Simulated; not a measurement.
# MgO (Fm-3m): V_Mg-V_O, q = 0

Aim: the structure, spin and electronic states of V_Mg-V_O in MgO (Fm-3m) with charge 0. The model is a cell of 54 host atoms with 1 Mg and 1 O taken out.

Main program and level: unnamed code; plane-wave PAW DFT, r2SCAN; relaxation and single points of a defect supercell.

## Step 1: Set-up

The cell holds 52 atoms: 26 Mg and 26 O. Cell: a = 8.925 Å, b = 8.925 Å, c = 8.925 Å, α = 60.0°, β = 60.0°, γ = 60.0°. It derives from MgO (space group Fm-3m). Nearest the centre at fractional (0.583, 0.583, 0.417): Mg32 at 2.35 Å, Mg44 at 2.35 Å, Mg34 at 2.35 Å, O31 at 2.35 Å, Mg46 at 2.35 Å, O43 at 2.35 Å, O33 at 2.35 Å, O45 at 2.35 Å.

Screening for the image-charge correction: ε∞ = 3.24, ε0 = 10.37, from a response run on this crystal (DFPT, PBEsol) at that run's own cell.

The cell's shortest repeat is 8.9 Å.

The run is spin-polarised, with the moment locked to 2 μB.

## Step 2: Relaxation, r2SCAN

Each atom starts 0.05 Å or so off its site in a random direction: a symmetric start keeps its symmetry, and would miss off-centre moves and Jahn–Teller distortions. Forces are taken at one point at (¼, ¼, ¼). The moment is locked at 2 μB to get this spin state; other moments, where tried, are runs of their own.

Contents of q0_M2.relax/input.yaml:

```yaml
crystal:
  lattice:
    - [0.0, 6.31124291, 6.31124291]
    - [6.31124291, 0.0, 6.31124291]
    - [6.31124291, 6.31124291, 0.0]
  atoms:
    - { symbol: Mg, position: [0.0, 0.0, 0.0] }
    - { symbol: O, position: [0.16666667, 0.16666667, 0.16666667] }
    - { symbol: Mg, position: [0.0, 0.0, 0.33333333] }
    - { symbol: O, position: [0.16666667, 0.16666667, 0.5] }
    - { symbol: Mg, position: [0.0, 0.0, 0.66666667] }
    - { symbol: O, position: [0.16666667, 0.16666667, 0.83333333] }
    - { symbol: Mg, position: [0.0, 0.33333333, 0.0] }
    - { symbol: O, position: [0.16666667, 0.5, 0.16666667] }
    - { symbol: Mg, position: [0.0, 0.33333333, 0.33333333] }
    - { symbol: O, position: [0.16666667, 0.5, 0.5] }
    - { symbol: Mg, position: [0.0, 0.33333333, 0.66666667] }
    - { symbol: O, position: [0.16666667, 0.5, 0.83333333] }
    - { symbol: Mg, position: [0.0, 0.66666667, 0.0] }
    - { symbol: O, position: [0.16666667, 0.83333333, 0.16666667] }
    - { symbol: Mg, position: [0.0, 0.66666667, 0.33333333] }
    - { symbol: O, position: [0.16666667, 0.83333333, 0.5] }
    - { symbol: Mg, position: [0.0, 0.66666667, 0.66666667] }
    - { symbol: O, position: [0.16666667, 0.83333333, 0.83333333] }
    - { symbol: Mg, position: [0.33333333, 0.0, 0.0] }
    - { symbol: O, position: [0.5, 0.16666667, 0.16666667] }
    - { symbol: Mg, position: [0.33333333, 0.0, 0.33333333] }
    - { symbol: O, position: [0.5, 0.16666667, 0.5] }
    - { symbol: Mg, position: [0.33333333, 0.0, 0.66666667] }
    - { symbol: O, position: [0.5, 0.16666667, 0.83333333] }
    - { symbol: Mg, position: [0.33333333, 0.33333333, 0.0] }
    - { symbol: O, position: [0.5, 0.5, 0.16666667] }
    - { symbol: Mg, position: [0.33333333, 0.33333333, 0.33333333] }
    - { symbol: Mg, position: [0.33333333, 0.33333333, 0.66666667] }
    - { symbol: O, position: [0.5, 0.5, 0.83333333] }
    - { symbol: Mg, position: [0.33333333, 0.66666667, 0.0] }
    - { symbol: O, position: [0.5, 0.83333333, 0.16666667] }
    - { symbol: Mg, position: [0.33333333, 0.66666667, 0.33333333] }
    - { symbol: O, position: [0.5, 0.83333333, 0.5] }
    - { symbol: Mg, position: [0.33333333, 0.66666667, 0.66666667] }
    - { symbol: O, position: [0.5, 0.83333333, 0.83333333] }
    - { symbol: Mg, position: [0.66666667, 0.0, 0.0] }
    - { symbol: O, position: [0.83333333, 0.16666667, 0.16666667] }
    - { symbol: Mg, position: [0.66666667, 0.0, 0.33333333] }
    - { symbol: O, position: [0.83333333, 0.16666667, 0.5] }
    - { symbol: Mg, position: [0.66666667, 0.0, 0.66666667] }
    - { symbol: O, position: [0.83333333, 0.16666667, 0.83333333] }
    - { symbol: Mg, position: [0.66666667, 0.33333333, 0.0] }
    - { symbol: O, position: [0.83333333, 0.5, 0.16666667] }
    - { symbol: Mg, position: [0.66666667, 0.33333333, 0.33333333] }
    - { symbol: O, position: [0.83333333, 0.5, 0.5] }
    - { symbol: Mg, position: [0.66666667, 0.33333333, 0.66666667] }
    - { symbol: O, position: [0.83333333, 0.5, 0.83333333] }
    - { symbol: Mg, position: [0.66666667, 0.66666667, 0.0] }
    - { symbol: O, position: [0.83333333, 0.83333333, 0.16666667] }
    - { symbol: O, position: [0.83333333, 0.83333333, 0.5] }
    - { symbol: Mg, position: [0.66666667, 0.66666667, 0.66666667] }
    - { symbol: O, position: [0.83333333, 0.83333333, 0.83333333] }
  host:
    repeats: [3, 3, 3]
    atoms:
      - { symbol: Mg, position: [0.0, 0.0, 0.0] }
      - { symbol: O, position: [0.5, 0.5, 0.5] }
basis:
  ecutwfc: 500
  xc_grid: 2
hamiltonian:
  xc: r2scan
  pseudopotentials: { kind: paw, paw: { folder: soft_1 } }
kpoints:
  mp_grid: { grid: [1, 1, 1], shift: [0.25, 0.25, 0.25] }
magnetization:
  spin_polarized: true
  initial_magnetization: 2
  spin_locking: { lock_magnetization: hard }
scf:
  occupations: { method: fixed }
  max_iter: 60
output:
  forces: true
  charged_corrections:
    epsilon: 3.24
    static_epsilon: 10.37
    defect_position: [0.583333, 0.583333, 0.416667]
relax:
  f_tol: 0.02
  max_steps: 80
  random_displacement: { amplitude: 0.05, seed: 3369 }
checkpoint:
  write: "../q0_M2.relax.run"
  compress: false
  write_wavefunctions: true
  write_every: 100000
```

The run is started by

```sh
> dft run input.yaml --threads 4 --pin off --max-ram 7536MiB --backend cpu --events-out ev --progress --plain --runs-dir out
```

Numbers of over 12 decimals in the logs are rounded to 6 here.

Log:

```text
[... repeated set-up lines and file paths are left out, and long positions are rounded to six places ...]
Warning: This run holds its total moment fixed (magnetization.spin_locking.lock_magnetization: hard) and mixes its density by anderson or broyden (scf.mixing.algorithm, typed or taken by auto). [...]
Engine: dft, x86_64-unknown-linux-gnu
Pseudopotentials: kind: paw
Pseudopotential: Mg, paw, valence charge 10, recommended cutoff 500 eV (meta_gga), soft_1/Mg.paw
Pseudopotential: O, paw, valence charge 6, recommended cutoff 500 eV (meta_gga), soft_1/O.paw
Functional definition: r2SCAN
  parameter k0 = 0.174
  parameter k1 = 0.065
  parameter a1 = 4.9479
  exchange = r2scan_x(k0 = k0, k1 = k1, a1 = a1)
  correlation = r2scan_c
Crystal: 52 atoms, lattice volume = 502.776 Å³
Basis set: ecut = 500 eV, 12675 PW (Γ), exchange–correlation on 144×144×144 points (8 copies of the dense FFT grid, shifted against one another)
Bands: 261, of which v1, the nominal top of the filled ones, is band 208 counted from 1 (207 counted from 0)
Symmetry: 1 space group operations
k-points: 1
Non-local potential: Mg, projectors of the file, l = 0: 3, l = 1: 2, l = 2: 1
Non-local potential: O, projectors of the file, l = 0: 2, l = 1: 2, l = 2: 1
PAW form: soft (Blöchl's): semilocal exchange-correlation on the pseudo side does not see the compensation charge
PAW frozen core: Mg, regenerated for the run's functional (the file was generated under x = pbe(κ = 0.804, μ = 0.219515), c = pbe(β = 0.066725))
PAW frozen core: O, regenerated for the run's functional (the file was generated under x = pbe(κ = 0.804, μ = 0.219515), c = pbe(β = 0.066725))
PAW one-centre angular grid: Mg, 302 points (default); XC on 224 Gauss nodes
PAW one-centre angular grid: O, 302 points (default); XC on 160 Gauss nodes
Initial density: superposition of atomic densities (chi_scale 0.1, normalization cell, long waves kept (reshape's long-wave potential 0.27 eV rms))
Starting moments: Σ|m| = 2 μB on 52 of 52 sites
Initial wavefunctions: pseudopotential atomic-orbital guess
Functional: x = r2scan, c = r2scan; τ floored in thin density (d = 2e-4 eV/Å³)
SCF iter   1: F=—  HF=-64936.839925 eV  |F-HF|=—  |Δ(HF+E_count)|=         —  Δρ=4.75e-2 (↑3.57e-2 ↓4.75e-2)  dr2=1.93e1  dr2_τ=4.62e-1  dr2_m=6.49e-1  M=2.000 μB ∫|m|=2.084 μB  β_m=1.20  ethr=3.10e-3  ⟨swp⟩=5.0  Hψ=1510  notcnv=0  defer=100
preconditioner: auto → Resta (q_TF=auto, 2.643 Å⁻¹)  ε∞=3.1  [insulator: Δε(μ)=0.278 eV  Ē_g=16.664 eV  n_scr=168 (ndim 8)  ℏωp=23.9 eV  f_vac=0.003  ε∞_Penn≈3.1]
spin=Collinear: Resta preconditioning applied to the charge; magnetization (m = ρ↑ − ρ↓) channel mixes plain (no charge-response kernel on spin).
SCF iter   2: F=—  HF=-64942.469667 eV  |F-HF|=—  |Δ(HF+E_count)|=    5.63e0  Δρ=2.83e-2 (↑2.83e-2 ↓2.73e-2)  dr2=9.77e0  dr2_τ=9.71e-2  dr2_m=6.72e-3  M=2.000 μB ∫|m|=2.216 μB  β_m=1.20  ethr=3.10e-3  ⟨swp⟩=3.5  Hψ=876  notcnv=0  defer=101  κ⁻¹=1.0e0(r=1)
SCF iter   3: F=—  HF=-64946.062759 eV  |F-HF|=—  |Δ(HF+E_count)|=    3.59e0  Δρ=2.93e-2 (↑1.13e-2 ↓2.93e-2)  dr2=6.11e0  dr2_τ=1.44e-1  dr2_m=8.02e-1  M=2.000 μB ∫|m|=2.350 μB  β_m=1.20  ethr=2.35e-3  ⟨swp⟩=2.0  Hψ=795  notcnv=0  defer=100  κ⁻¹=1.2e-1(r=2)
SCF iter   4: F=—  HF=-64946.337874 eV  |F-HF|=—  |Δ(HF+E_count)|=   2.75e-1  Δρ=2.10e-2 (↑1.07e-2 ↓2.10e-2)  dr2=4.17e0  dr2_τ=6.11e-2  dr2_m=2.63e-1  M=2.000 μB ∫|m|=2.287 μB  β_m=1.20  ethr=1.47e-3  ⟨swp⟩=2.0  Hψ=602  notcnv=0  defer=101  κ⁻¹=1.7e-2(r=3)
SCF iter   5: F=—  HF=-64946.997556 eV  |F-HF|=—  |Δ(HF+E_count)|=   6.60e-1  Δρ=1.90e-2 (↑6.07e-3 ↓1.90e-2)  dr2=2.33e0  dr2_τ=5.85e-2  dr2_m=4.01e-1  M=2.000 μB ∫|m|=2.235 μB  β_m=1.20  ethr=1.00e-3  ⟨swp⟩=2.5  Hψ=657  notcnv=0  defer=101  κ⁻¹=4.4e-3(r=4)
SCF iter   6: F=—  HF=-64947.195782 eV  |F-HF|=—  |Δ(HF+E_count)|=   1.98e-1  Δρ=8.12e-3 (↑3.25e-3 ↓8.12e-3)  dr2=5.37e-1  dr2_τ=6.91e-3  dr2_m=6.01e-2  M=2.000 μB ∫|m|=2.205 μB  β_m=1.20  ethr=5.61e-4  ⟨swp⟩=2.5  Hψ=679  notcnv=0  defer=101  κ⁻¹=3.9e-3(r=5)
SCF iter   7: F=—  HF=-64947.196830 eV  |F-HF|=—  |Δ(HF+E_count)|=   1.05e-3  Δρ=7.98e-3 (↑3.14e-3 ↓7.98e-3)  dr2=5.21e-1  dr2_τ=6.52e-3  dr2_m=5.74e-2  M=2.000 μB ∫|m|=2.208 μB  β_m=1.20  ethr=1.29e-4  ⟨swp⟩=2.0  Hψ=493  notcnv=0  defer=102  κ⁻¹=1.0e-3(r=6)
SCF iter   8: F=—  HF=-64947.277608 eV  |F-HF|=—  |Δ(HF+E_count)|=   8.08e-2  Δρ=1.43e-2 (↑2.20e-3 ↓1.43e-2)  dr2=1.26e0  dr2_τ=2.28e-2  dr2_m=2.38e-1  M=2.000 μB ∫|m|=2.215 μB  β_m=1.20  ethr=1.25e-4  ⟨swp⟩=2.0  Hψ=592  notcnv=0  defer=102  κ⁻¹=7.5e-4(r=7)
SCF iter   9: F=—  HF=-64947.238322 eV  |F-HF|=—  |Δ(HF+E_count)|=   3.93e-2  Δρ=6.64e-3 (↑1.51e-3 ↓6.64e-3)  dr2=2.90e-1  dr2_τ=4.74e-3  dr2_m=4.74e-2  M=2.000 μB ∫|m|=2.190 μB  β_m=1.20  ethr=1.25e-4  ⟨swp⟩=2.0  Hψ=531  notcnv=0  defer=102  κ⁻¹=3.5e-4(r=8)
SCF iter  10: F=—  HF=-64947.250321 eV  |F-HF|=—  |Δ(HF+E_count)|=   1.20e-2  Δρ=1.37e-2 (↑1.38e-3 ↓1.37e-2)  dr2=1.31e0  dr2_τ=2.09e-2  dr2_m=2.14e-1  M=2.000 μB ∫|m|=2.239 μB  β_m=1.20  ethr=6.98e-5  ⟨swp⟩=1.5  Hψ=492  notcnv=0  defer=100  κ⁻¹=1.9e-4(r=8)
SCF iter  11: F=—  HF=-64947.245945 eV  |F-HF|=—  |Δ(HF+E_count)|=   4.38e-3  Δρ=8.01e-3 (↑9.88e-4 ↓8.01e-3)  dr2=4.42e-1  dr2_τ=6.94e-3  dr2_m=7.13e-2  M=2.000 μB ∫|m|=2.197 μB  β_m=1.20  ethr=6.98e-5  ⟨swp⟩=2.0  Hψ=429  notcnv=0  defer=102  κ⁻¹=2.0e-4(r=8)
SCF iter  12: F=—  HF=-64947.246870 eV  |F-HF|=—  |Δ(HF+E_count)|=   9.25e-4  Δρ=2.92e-3 (↑4.17e-4 ↓2.92e-3)  dr2=5.06e-2  dr2_τ=8.65e-4  dr2_m=9.83e-3  M=2.000 μB ∫|m|=2.193 μB  β_m=1.20  ethr=6.98e-5  ⟨swp⟩=2.0  Hψ=429  notcnv=0  defer=102  κ⁻¹=1.1e-4(r=8)
SCF iter  13: F=—  HF=-64947.247242 eV  |F-HF|=—  |Δ(HF+E_count)|=   3.72e-4  Δρ=5.62e-3 (↑3.63e-4 ↓5.62e-3)  dr2=2.08e-1  dr2_τ=3.38e-3  dr2_m=3.67e-2  M=2.000 μB ∫|m|=2.199 μB  β_m=1.20  ethr=1.22e-5  ⟨swp⟩=2.0  Hψ=428  notcnv=0  defer=100  κ⁻¹=6.0e-5(r=8)
SCF iter  14: F=—  HF=-64947.250570 eV  |F-HF|=—  |Δ(HF+E_count)|=   3.33e-3  Δρ=8.23e-3 (↑3.18e-4 ↓8.23e-3)  dr2=4.58e-1  dr2_τ=7.20e-3  dr2_m=7.82e-2  M=2.000 μB ∫|m|=2.200 μB  β_m=1.20  ethr=1.22e-5  ⟨swp⟩=2.0  Hψ=496  notcnv=0  defer=102  κ⁻¹=5.8e-5(r=8)
SCF iter  15: F=—  HF=-64947.250528 eV  |F-HF|=—  |Δ(HF+E_count)|=   4.17e-5  Δρ=7.45e-3 (↑1.91e-4 ↓7.45e-3)  dr2=3.81e-1  dr2_τ=6.01e-3  dr2_m=6.39e-2  M=2.000 μB ∫|m|=2.197 μB  β_m=1.20  ethr=1.22e-5  ⟨swp⟩=1.5  Hψ=427  notcnv=0  defer=102  κ⁻¹=1.8e-5(r=8)
SCF iter  16: F=—  HF=-64947.248462 eV  |F-HF|=—  |Δ(HF+E_count)|=   2.07e-3  Δρ=4.29e-3 (↑1.03e-4 ↓4.29e-3)  dr2=1.22e-1  dr2_τ=1.95e-3  dr2_m=2.13e-2  M=2.000 μB ∫|m|=2.195 μB  β_m=1.20  ethr=1.22e-5  ⟨swp⟩=1.5  Hψ=427  notcnv=0  defer=98  κ⁻¹=1.3e-5(r=8)
[...]
SCF iter  10: F=—  HF=-64948.746225 eV  |F-HF|=—  |Δ(HF+E_count)|=   1.02e-5  Δρ=1.57e-4 (↑1.46e-5 ↓1.57e-4)  dr2=1.72e-4  dr2_τ=2.52e-6  dr2_m=2.77e-5  M=2.000 μB ∫|m|=2.182 μB  β_m=1.20  ethr=2.66e-8  ⟨swp⟩=1.0  Hψ=424  notcnv=0  defer=98  κ⁻¹=6.2e-7(r=8)
SCF iter  11: F=—  HF=-64948.746213 eV  |F-HF|=—  |Δ(HF+E_count)|=   1.25e-5  Δρ=1.65e-4 (↑1.18e-5 ↓1.65e-4)  dr2=1.98e-4  dr2_τ=2.95e-6  dr2_m=3.10e-5  M=2.000 μB ∫|m|=2.182 μB  β_m=1.20  ethr=2.66e-8  ⟨swp⟩=1.0  Hψ=424  notcnv=0  defer=98  κ⁻¹=4.7e-7(r=8)
SCF iter  12: F=—  HF=-64948.746215 eV  |F-HF|=—  |Δ(HF+E_count)|=   2.45e-6  Δρ=8.30e-5 (↑4.81e-6 ↓8.30e-5)  dr2=4.07e-5  dr2_τ=6.43e-7  dr2_m=7.85e-6  M=2.000 μB ∫|m|=2.182 μB  β_m=1.20  ethr=2.66e-8  ⟨swp⟩=1.0  Hψ=424  notcnv=0  defer=98  κ⁻¹=3.3e-7(r=8)
SCF iter  13: F=—  HF=-64948.746784 eV  |F-HF|=—  |Δ(HF+E_count)|=   5.69e-4  Δρ=2.18e-5 (↑2.94e-6 ↓2.18e-5)  dr2=3.49e-6  dr2_τ=5.35e-8  dr2_m=5.29e-7  M=2.000 μB ∫|m|=2.182 μB  β_m=1.20  ethr=9.79e-9  ⟨swp⟩=2.0  Hψ=527  notcnv=0  defer=98  κ⁻¹=8.1e-6(r=8)
SCF iter  14: F=—  HF=-64948.746784 eV  |F-HF|=—  |Δ(HF+E_count)|=   4.60e-8  Δρ=7.12e-6 (↑2.39e-6 ↓7.12e-6)  dr2=3.36e-7  dr2_τ=4.62e-9  dr2_m=4.59e-8  M=2.000 μB ∫|m|=2.182 μB  β_m=1.20  ethr=8.38e-10  ⟨swp⟩=1.5  Hψ=505  notcnv=0  defer=98  κ⁻¹=1.6e-5(r=8)
SCF iter  15: F=—  HF=-64948.746784 eV  |F-HF|=—  |Δ(HF+E_count)|=   1.53e-8  Δρ=5.28e-6 (↑1.39e-6 ↓5.28e-6)  dr2=1.96e-7  dr2_τ=3.60e-9  dr2_m=3.26e-8  M=2.000 μB ∫|m|=2.182 μB  β_m=1.20  ethr=8.08e-11  ⟨swp⟩=2.0  Hψ=577  notcnv=0  defer=98  κ⁻¹=5.6e-6(r=8)
SCF iter  16: F=—  HF=-64948.746784 eV  |F-HF|=—  |Δ(HF+E_count)|=   5.09e-9  Δρ=5.02e-6 (↑5.83e-7 ↓5.02e-6)  dr2=1.72e-7  dr2_τ=2.67e-9  dr2_m=2.83e-8  M=2.000 μB ∫|m|=2.182 μB  β_m=1.20  ethr=4.71e-11  ⟨swp⟩=2.0  Hψ=426  notcnv=0  defer=98  κ⁻¹=9.2e-6(r=8)
SCF iter  17: F=—  HF=-64948.746784 eV  |F-HF|=—  |Δ(HF+E_count)|=  6.48e-10  Δρ=1.78e-6 (↑3.12e-7 ↓1.78e-6)  dr2=2.17e-8  dr2_τ=3.32e-10  dr2_m=3.31e-9  M=2.000 μB ∫|m|=2.182 μB  β_m=1.20  ethr=2.40e-11  ⟨swp⟩=2.0  Hψ=1141  notcnv=0  κ⁻¹=2.3e-6(r=8)
SCF iter  18: F=-64948.746784 eV  HF=-64948.746784 eV  |F-HF|=9.46e-10  |Δ(HF+E_count)|=  5.09e-11  Δρ=6.11e-7 (↑2.28e-7 ↓6.11e-7)  dr2=2.31e-9  dr2_τ=3.57e-11  dr2_m=2.98e-10  M=2.000 μB ∫|m|=2.182 μB  ethr=5.20e-12  ⟨swp⟩=2.0  Hψ=726  notcnv=0
SCF 6 converged in 18 iterations: F = -64948.746784 eV  dr2 = 2.31e-9
relax step   6: F+E_penalty+E_count = -64948.74678424 eV  Δ(F+E_penalty+E_count) = -2.955e-4 eV  max|allowed force component| = 1.315e-2 eV/Å  Δτ_max = 0.0021 Å  (18 SCF iters, accepted)
NSCF: frozen V_eff on 1 k-points
the band table was solved once a step of the walk had ended and its energy, with any forces and stress, was formed, with the checks that follow a solve (2241 applications of the Hamiltonian). They found nothing against the state; [...]
iter 1 solved again at ethr=1.00e-12 eV; its pass at ethr=3.10e-3 eV (dr2=3.26e-9 eV) is discarded
SCF iter   1: F=—  HF=-64948.746784 eV  |F-HF|=—  |Δ(HF+E_count)|=         —  Δρ=6.13e-7 (↑2.29e-7 ↓6.13e-7)  dr2=2.33e-9  dr2_τ=3.60e-11  dr2_m=2.99e-10  M=2.000 μB ∫|m|=2.182 μB  β_m=1.20  ethr=1.00e-12  ⟨swp⟩=2.0  Hψ=1652  notcnv=0
SCF iter   2: F=—  HF=-64948.746784 eV  |F-HF|=—  |Δ(HF+E_count)|=  7.28e-12  Δρ=8.98e-7 (↑2.71e-7 ↓8.98e-7)  dr2=4.61e-9  dr2_τ=8.83e-11  dr2_m=8.81e-10  M=2.000 μB ∫|m|=2.182 μB  β_m=1.20  ethr=1.00e-12  ⟨swp⟩=2.0  Hψ=716  notcnv=0  κ⁻¹=1.0e0(r=1)
SCF iter   3: F=-64948.746784 eV  HF=-64948.746784 eV  |F-HF|=2.60e-9  |Δ(HF+E_count)|=  7.28e-11  Δρ=7.85e-7 (↑2.58e-7 ↓7.85e-7)  dr2=4.28e-9  dr2_τ=5.83e-11  dr2_m=5.57e-10  M=2.000 μB ∫|m|=2.182 μB  ethr=1.00e-12  ⟨swp⟩=2.0  Hψ=713  notcnv=0
SCF 7 converged in 3 iterations: F = -64948.746784 eV  dr2 = 4.28e-9
NSCF: frozen V_eff on 1 k-points
the band table was solved once a step of the walk had ended and its energy, with any forces and stress, was formed, with the checks that follow a solve (1572 applications of the Hamiltonian). They found nothing against the state; [...]
SCF converged after 3 iterations
Stability not checked: this state was not tested for a lower state beside it, because the mixer in use, unlike msr1, does not test its closes by its own steps (another_mixer; see scf.mixing.algorithm and scf.lower_state_search)
Magnetization: 2.0000 μB (209.0000 up, 207.0000 down)
Absolute magnetization: 2.1739 μB (∫|ρ↑−ρ↓|, with the PAW one-centre terms)
Spin contamination: 0.0044 ħ² per cell (⟨S²⟩ above its minimum at these occupations)
Per-site moments (μB) at R_I (Å): [(0.000917833, 0.840769), (0.028104, 0.864329), (0.000761688, 0.864329), [... 49 left out ...]
Free energy (F): -64948.746784 eV
Harris-Foulkes:  -64948.746784 eV  (|F-HF|=2.60e-9)
Internal energy: -64948.746784 eV  (E = F + TS)
E sigma→0 (E₀):  -64948.746784 eV
Fermi energy:    8.393763 (↑ 9.455979, ↓ 7.313407) eV
--- Per-component energies (eV) ---
  E_band       = -8344.428210
  E_kinetic    = 6351.305163
  E_local      = -46170.161088  (includes V_loc(G=0)·N_el)
  E_nonlocal   = 6414.968669
  E_hartree    = 15596.629764
  E_xc         = -2561.554193
  E_vxc        = -3690.839409  (∫ρ·V_xc dr)
  E_paw        = -12198.454140  (= ΣΔE_a)
  E_vpaw       = -2679.402702  (= ΣTr[D̂ρ^β])
  E_aug_tail   = 0.006955  (compensation charges beyond the density's cutoff)
  E_vtau       = 236.434697  (kinetic-family band-sum trace: ∫τ·v_τ [+ j·A + Jᵃ·Aᵃ] dr)
  E_ewald      = -32379.976034
  E_core_change = -1.511879  (= ΣΔE_core)
  E_smearing   = -0.000000  (= −TS)
  E_closure    = 0.000000  (closes the sum)
  Σ components = -64948.746784   (vs F -64948.746784, Δ=0.00e0)
--- Forces (eV/Å), atoms counted from 1 ---
  atom   1  Mg     0.00438481     0.00178106     0.01045555
  atom   2  O      0.00501471    -0.00065380     0.00008372
  [... 23 atoms left out ...]
  atom  26  O     -0.00238750    -0.00328645    -0.00193853
  [... 1 atom left out ...]
  atom  28  Mg     0.00102626    -0.00237471    -0.00080984
  [... 2 atoms left out ...]
  atom  31  O     -0.00097435    -0.00889642    -0.00027825
  atom  32  Mg    -0.00063803     0.00022468     0.00645179
  atom  33  O     -0.00382232     0.00108285    -0.00230277
  atom  34  Mg    -0.00621221    -0.00014347    -0.00586608
  [... 8 atoms left out ...]
  atom  43  O     -0.00174509    -0.00536529     0.00578276
  atom  44  Mg     0.00406064    -0.00048548     0.00361914
  atom  45  O      0.00477033     0.00418724     0.00221460
  atom  46  Mg    -0.00062476     0.00009447     0.00261653
  [... 6 atoms left out ...]
  max |Σ_I F_I| component: 1.58e-2 eV/Å
--- Band table (eV) ---
  k-point 0 ↑: bands = ["-68.0025", "-67.9633", "-67.9488", "-67.9425", [... 253 left out ...] "20.7134", "20.7957", "20.8572", "20.8974"]
  k-point 0 ↓: bands = ["-67.9941", "-67.9548", "-67.9373", "-67.9339", [... 253 left out ...] "20.8003", "20.8365", "20.9011", "20.9387"]
--- Relaxed structure (6 steps of the walk, 6 accepted, 0 SCFs on fresh bases) ---
  F+E_penalty+E_count = -64948.74678424 eV   max|allowed force component| = 1.315e-2 eV/Å
  atoms:
    - { symbol: Mg, position: [0.001823, 0.002713, -0.000524] }
    - { symbol: O, position: [0.167079, 0.166279, 0.166890] }
    [... 23 atoms left out ...]
    - { symbol: O, position: [0.499887, 0.500336, 0.168613] }
    [... 1 atom left out ...]
    - { symbol: Mg, position: [0.329602, 0.330167, 0.670833] }
    [... 2 atoms left out ...]
    - { symbol: O, position: [0.488869, 0.842087, 0.159424] }
    - { symbol: Mg, position: [0.330766, 0.675902, 0.325011] }
    - { symbol: O, position: [0.488487, 0.843068, 0.512021] }
    - { symbol: Mg, position: [0.329911, 0.676230, 0.670188] }
    [... 8 atoms left out ...]
    - { symbol: O, position: [0.841912, 0.489147, 0.158346] }
    - { symbol: Mg, position: [0.676220, 0.330574, 0.323847] }
    - { symbol: O, position: [0.840418, 0.490579, 0.511024] }
    - { symbol: Mg, position: [0.673562, 0.331019, 0.670079] }
    [... 6 atoms left out ...]
```

Wall time 5 min (4 threads of Intel Xeon Platinum 8259CL at 2.50GHz (Skylake/Cascade Lake), shared host); peak memory 2.4 GiB.

(Continued in part 2 of 2.)

[Logs are printed without paths, hosts, clocks, repeated set-up lines and the standing remarks that a program may print on its own settings, such as how far it seeks lower states.]

[Hosts, paths, dates, database ids (printed as entryN), source tags and the programs' standing remarks are cut or masked in the printed files.]

[A defect's name tells the site on which it was built; relaxed atoms can leave that site.]

[For some hosts the program warned that the k-mesh of the response run may be too coarse for force constants and the static dielectric constant; such warnings are not shown here.]
